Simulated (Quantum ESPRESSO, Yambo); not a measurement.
Related calculations, starting from Si3N4 (Fd-3m).

```xyz
14
Lattice="0.0000 3.8937 3.8937 3.8937 0.0000 3.8937 3.8937 3.8937 0.0000" Properties=species:S:1:pos:R:3 pbc="T T T"
Si    2.9203    2.9203    0.9734
Si    2.9203    0.9734    2.9203
Si    0.9734    2.9203    2.9203
Si    0.9734    0.9734    0.9734
Si    5.8406    5.8406    5.8406
Si    3.8937    3.8937    3.8937
N     2.8624    2.8624    2.8624
N     6.8719    4.8092    4.8092
N     4.8092    4.8092    6.8719
N     4.8092    6.8719    4.8092
N     4.9251    4.9251    2.8624
N     4.9251    2.8624    4.9251
N     6.8719    6.8719    6.8719
N     2.8624    4.9251    4.9251
```

The cell and positions are those that the Materials Project relaxed with its own functionals (PBE, PBE+U or r2SCAN), kept fixed. This is not the form that Si3N4 usually takes at ambient conditions.

G0W0 on PBE (4×4×4 mesh, Godby-Needs plasmon pole) with the screening cutoff raised and the other setting held. Program: Yambo 5.3.0.

```csv
run,1000 × cutoff^(−3/2) (eV^(−3/2)),G0W0 gap (eV)
"156 bands, screening to 204.1 eV",0.343,4.365
"156 bands, screening to 163.3 eV",0.4792,4.360
"156 bands, screening to 54.4 eV",2.492,4.230
```

Fit the values against 1000 × cutoff^(−3/2) by a straight line and predict the withheld run, 156 bands, screening to 81.6 eV (1000 × cutoff^(−3/2) = 1.357). How good is the prediction?

Least squares: the means are x = 1.105 and y = 4.318 eV; Σ(x − x̄)(y − ȳ) = -0.1843 and Σ(x − x̄)² = 2.897, so the slope is -0.06362.

G0W0: 4.389 −0.0636 x eV, with an r.m.s. residual of 0.002 eV. It predicts 4.302 eV; the run gave 4.292 eV, a miss of −0.010 eV, 7 % of the range of the series. The prediction is good.

With all rows in place the slope between neighbours lies between -0.07744 and -0.03537, so the series is no line and its intercept is not to be trusted; the two rows nearest to it give 4.377 eV.

Bands and cutoff are coupled, so one setting never gives the basis limit.

Limits: not at the basis limit.

Wall times in the study that this comes from, which may hold more runs than are used here (PBE, Si3N4, 14 atoms, k-mesh 4×4×4, cutoff 72 Ry), on shared hosts:

| program | run | bands | hardware | wall time |
| --- | --- | --- | --- | --- |
| Quantum ESPRESSO's pw.x | SCF | – | 8 MPI ranks of Arm Neoverse V2 | 11 s |
| Quantum ESPRESSO's pw.x | states at fixed density | 524 | 8 MPI ranks of Arm Neoverse V2 | 94 s |

Each time is that of one step. Some steps read the files of earlier runs, which need not all be listed here.

[Paths, hosts, dates, memory and timing lines, banners, echoed tables and standing remarks are left out of the program output.]

[Logs are printed without paths, hosts, clocks, repeated set-up lines and the standing remarks that a program may print on its own settings, such as how far it seeks lower states.]

[Runs of the session that timed out or met a known fault of the program may be left out.]

[Hosts, paths, dates, database ids (printed as entryN), source tags and the programs' standing remarks are cut or masked in the printed files.]

[This study's Quantum ESPRESSO runs used version 7.5.]
